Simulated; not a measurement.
# Ca3GeO (Pm-3m): phonons and vibrational spectra, part 3 of 3

How does Ca3GeO (Pm-3m) vibrate, and is this structure a minimum?

DFT PBEsol, scalar-relativistic, plane waves, PAW; PAW set soft_1.

So far. Step 3 (Tight relaxation): The forces vanish by symmetry and the pressure is 0.000 GPa, within the tolerances set. The cell now holds 20.36 Å³/atom. Step 4 (Modes at Γ): Before it was imposed, the acoustic sum rule was missed by 2.8e-4 eV/Å². Small misses are needed for a sound result but don't prove that mesh and cutoff are converged. The lowest optical mode is real, 109 cm⁻¹. The relaxed cell has a = 4.670 Å (conventional setting).

**5. Phonons on a q mesh (continued)**

The partial phonon density of states has structure finer than the step of the table below, so its rows give means over 10 cm⁻¹, whole bins alone (the curve runs from -46.4 to 445 cm⁻¹). Peaks (cm⁻¹: height): Ca 58.8: 0.0249, 80.4: 0.0471, 114.4: 0.0496, 148.5: 0.0469, 216.5: 0.0676, 287.7: 0.0153, 349.5: 0.0145; Ge 114.4: 0.142; O 349.5: 0.0557, 389.7: 0.0484.

Phonopy on the run's constants, 13x13x13 mesh, Gaussian sigma 3.5 cm-1. Interpolated from a 4×4×4 q mesh. Partial phonon density of states against wavenumber; means over each step; values in 1/cm⁻¹/cell:

```
wavenumber (cm⁻¹)       Ca       Ge        O
              -40  0.00141        0        0
              -30  0.00400        0        0
              -20  0.00168        0        0
              -10   8.6e-4   4.6e-6   6.0e-7
                0   8.8e-4   3.7e-5   8.1e-6
               10  0.00278   1.4e-5   1.9e-6
               20  0.00670   1.9e-4   4.1e-5
               30  0.00594   5.2e-4   1.0e-4
               40  0.00654   8.8e-4   1.6e-4
               50   0.0134  0.00179   3.1e-4
               60   0.0211  0.00315   4.7e-4
               70   0.0210  0.00641   7.9e-4
               80   0.0401  0.00987   9.9e-4
               90   0.0237   0.0147   7.8e-4
              100   0.0319   0.0342   7.1e-4
              110   0.0434   0.0956  0.00107
              120   0.0459    0.103  0.00118
              130   0.0357   0.0180   4.2e-4
              140   0.0404  0.00325   5.3e-4
              150   0.0420  0.00199   6.4e-4
              160   0.0308  0.00112   6.2e-4
              170   0.0277   8.7e-4   6.4e-4
              180   0.0255   7.3e-4   6.9e-4
              190   0.0252   6.2e-4   9.0e-4
              200   0.0297   3.3e-4   8.9e-4
              210   0.0501   2.4e-4  0.00129
              220   0.0638   2.7e-4  0.00252
              230   0.0538   2.6e-4  0.00317
              240   0.0434   1.9e-4  0.00377
              250   0.0252   1.1e-4  0.00272
              260  0.00981   5.4e-5  0.00112
              270  0.00545   2.2e-5   3.7e-4
              280   0.0129   5.1e-5  0.00101
              290   0.0143   2.8e-5  0.00199
              300   0.0140   1.0e-5  0.00297
              310   0.0129   1.9e-6  0.00383
              320   0.0115   9.6e-6  0.00451
              330  0.00610   1.9e-6  0.00279
              340  0.00644   2.4e-5   0.0179
              350   0.0130   9.4e-5   0.0505
              360  0.00778   1.5e-4   0.0384
              370  0.00519   1.7e-4   0.0333
              380  0.00388   2.0e-4   0.0368
              390  0.00761   2.7e-4   0.0440
              400  0.00326   1.3e-4   0.0216
              410   8.7e-4   3.5e-5  0.00917
              420   3.7e-4   8.5e-6  0.00398
              430   3.1e-5        0   3.2e-4
              440        0        0   5.5e-7
```

Symmetry leaves 10 wavevectors to solve. The lowest mode among them, the acoustic zeros apart, lies at q = (-0.5, -0.5, -0.5) and is imaginary, 40.3i cm⁻¹, so the energy falls along it.

**6. Isotope substitution, element Ca, natural mass 40.078 amu**

An isotope changes the mass and not the force constants, so no new electronic calculation is needed; the shifts show which modes move this element.

The same force constants with the mass of Ca changed from 40.078 to 47.953 u (phonopy, no LO-TO term). Both lists are sorted by frequency; levels can cross, so a row need not hold one and the same mode. Modes under 3 cm⁻¹ are left out. Isotope shifts, by row, the first 40 of 57 rows:

```
       q  rank  natural mass (cm⁻¹)  changed mass (cm⁻¹)
   0 0 0     4                  109                105.9
   0 0 0     5                  109                105.9
   0 0 0     6                  109                105.9
   0 0 0     7                133.1                121.7
   0 0 0     8                133.1                121.7
   0 0 0     9                133.1                121.7
   0 0 0    10                262.4                242.2
   0 0 0    11                262.4                242.2
   0 0 0    12                262.4                242.2
   0 0 0    13                342.5                337.1
   0 0 0    14                342.5                337.1
   0 0 0    15                342.5                337.1
0 0 0.25     1                63.67                 60.5
0 0 0.25     2                63.67                 60.5
0 0 0.25     3                96.91                 93.7
0 0 0.25     4                112.7                108.7
0 0 0.25     5                112.7                108.7
0 0 0.25     6                134.4                122.8
0 0 0.25     7                140.5                128.8
0 0 0.25     8                140.5                128.8
0 0 0.25     9                166.4                158.6
0 0 0.25    10                254.7                235.1
0 0 0.25    11                254.7                235.1
0 0 0.25    12                  273                249.9
0 0 0.25    13                344.4                339.2
0 0 0.25    14                344.4                339.2
0 0 0.25    15                403.6                399.8
0 0 -0.5     1                99.06                90.94
0 0 -0.5     2                99.06                90.94
0 0 -0.5     3                99.17                98.97
0 0 -0.5     4                99.17                98.97
0 0 -0.5     5                128.4                123.2
0 0 -0.5     6                134.7                128.1
0 0 -0.5     7                153.2                140.3
0 0 -0.5     8                153.2                140.3
0 0 -0.5     9                188.3                173.2
0 0 -0.5    10                244.9                226.3
0 0 -0.5    11                244.9                226.3
0 0 -0.5    12                  276                252.8
0 0 -0.5    13                346.2                341.1
```

A mode of this element alone would shift by -8.58 %. The highest zone-centre frequency without the field goes from 342.5 to 337.1 cm⁻¹ (-1.6 %). The product of the frequency ratios over all optical modes at Γ is 0.524; the product rule, (m/m′)^(3k/2) (M′/M)^(3/2) with k = 3 such atoms and M the mass of the cell, gives 0.524.

**7. Isotope substitution, element Ge, natural mass 72.63 amu**

The same for Ge, from 72.63 to 75.92 u.

A mode of this element alone would shift by -2.19 %. The highest zone-centre frequency without the field goes from 342.5 to 342.4 cm⁻¹ (-0.0 %). The product of the frequency ratios over all optical modes at Γ is 0.958; the product rule, (m/m′)^(3k/2) (M′/M)^(3/2) with k = 1 such atoms and M the mass of the cell, gives 0.958.

**8. Another isotope, element O, natural mass 15.999 amu**

The same for O, from 16.00 to 18.00 u.

A mode of this element alone would shift by -5.72 %. The highest zone-centre frequency without the field goes from 342.5 to 327.6 cm⁻¹ (-4.4 %). The product of the frequency ratios over all optical modes at Γ is 0.850; the product rule, (m/m′)^(3k/2) (M′/M)^(3/2) with k = 1 such atoms and M the mass of the cell, gives 0.850.

**9. Outcome**

| Quantity | Value |
| --- | --- |
| space group after relaxation (within 0.01 Å) | Pm-3m |
| volume per atom | 20.4 Å³ |
| electronic character | no gap on this mesh |
| highest optical mode at the zone centre (no LO-TO term) | 342 cm⁻¹ |
| lowest optical zone-centre mode | 109 cm⁻¹ |
| lowest mode on the q mesh (acoustic modes at Γ apart) | -40.3 cm⁻¹ |
| highest frequency on the path or at a solved wavevector | 423 cm⁻¹ |
| imaginary modes on the 4×4×4 q mesh | yes |

In words: Modes are clearly imaginary (beyond 10i cm⁻¹) at 3 of the 10 irreducible wavevectors, most at q = (-0.5, -0.5, -0.5) (40.3i cm⁻¹), so this structure is not a minimum of the energy. The optical modes at Γ span 109 to 342 cm⁻¹. The highest mode in this list at Γ, 342.5 cm⁻¹, is mostly motion of O (79 % of the kinetic energy). With no gap, or one that is small against the smearing, the frequencies hang on the k mesh and the smearing, most of all near Kohn anomalies. The PAW files were made for PBE and serve the other functionals too. These are harmonic frequencies at zero temperature: anharmonic shifts, linewidths and thermal expansion are left out.

Measured cost: 13 min on 4 threads of Intel Xeon Platinum 8488C (Sapphire Rapids), shared host (DFPT phonons, PBEsol, Ca3GeO, 5 atoms, k-mesh 8×8×8, cutoff 420 eV, q-mesh 4×4×4).

[Logs are printed without paths, hosts, clocks, repeated set-up lines and the standing remarks that a program may print on its own settings, such as how far it seeks lower states.]

[Hosts, paths, dates, database ids (printed as entryN), source tags and the programs' standing remarks are cut or masked in the printed files.]
